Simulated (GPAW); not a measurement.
Records of electronic-structure calculations.

## GeS (Pnma): one start, several treatments of the self-energy

Symmetry: Pnma, No. 62, orthorhombic system. Conventional cell: a = 10.481 Å, b = 3.646 Å, c = 4.299 Å, α = 90.00°, β = 90.00°, γ = 90.00°. Nearest to Ge lie 3 S at 2.44 to 2.45 Å. Nearest to S lie 3 Ge at 2.44 to 2.45 Å. Farther neighbours and most contacts between anions are not listed.

```
Ge S
1.0
    10.48100    0.00000    0.00000
     0.00000    3.64600    0.00000
     0.00000    0.00000    4.29900
Ge S
4 4
Direct
  0.12210 0.25000 0.12770
  0.37790 0.75000 0.62770
  0.62210 0.25000 0.37230
  0.87790 0.75000 0.87230
  0.84950 0.25000 0.50230
  0.65050 0.75000 0.00230
  0.34950 0.25000 0.99770
  0.15050 0.75000 0.49770
```

```yaml
method: DFT, PBE, plane waves, PAW (and 3 further levels or steps)
program: GPAW 26.7.0
settings_of_one_run: cutoff 450 eV, GPAW PAW setups 1.2.1 data release, 2×4×4 k-mesh, nbands 383
cost: 6 runs, 25 min in all on 4 MPI ranks of Arm Neoverse V1, shared host (the runs of this entry)
notes: The cell and positions come from the Crystallography Open Database and are kept as given unless a step says otherwise. Limits: no spin-orbit coupling. Against experiment, by G0W0, Godby-Needs plasmon pole: the direct gap of 1.42 eV lies −0.36 eV from the measured 1.78 eV (exciton, 5 K, 2021); the direct gap of 1.42 eV lies −0.36 eV from the measured 1.778 eV (exciton, 0 K, encapsulated, 2023). An exciton line or allowed optical edge lies below the quasiparticle gap by the binding energy; a forbidden edge can push the onset above it. These are gaps on the mesh, at modest bands and cutoff. The calculation has static nuclei and no excitons; a measured gap holds zero-point and thermal motion, which mostly lowers it. Against the values above the computed gap that would widen the miss. An edge that is forbidden or weak in absorption could explain it, and so could too strong a screening: the start’s gap is only 1.11 eV, the mesh is coarse, and one shot does not repair that. Bands and cutoff are finite, so the gap is not at the basis limit. The miss can reach some tenths of an eV and take either sign; the mesh is an error of its own. The 2×4×4 mesh is coarse for this cell, which bears on the long-range parts of exchange and screening.
g0w0_godby_needs_plasmon_pole: 1.419 eV
one_shot_hse06: 1.704 eV
g0w0_extrapolated_in_the_cutoff: 1.600 eV
one_shot_hartree_fock: 6.196 eV
g0w0_full_frequency_hilbert_transform: 1.441 eV
known_limits: not at the basis limit; no spin-orbit coupling; coarse k mesh
```

One-shot HSE06: +0.285 eV against G0W0, Godby-Needs plasmon pole. G0W0, extrapolated in the cutoff: +0.181 eV against G0W0, Godby-Needs plasmon pole, at other bands or cutoff, so not like for like.

[Paths, hosts, dates, memory and timing lines, banners, echoed tables and standing remarks are left out of the program output.]

[Logs are printed without paths, hosts, clocks, repeated set-up lines and the standing remarks that a program may print on its own settings, such as how far it seeks lower states.]

[Runs of the session that timed out or met a known fault of the program may be left out.]

[Hosts, paths, dates, database ids (printed as entryN), source tags and the programs' standing remarks are cut or masked in the printed files.]
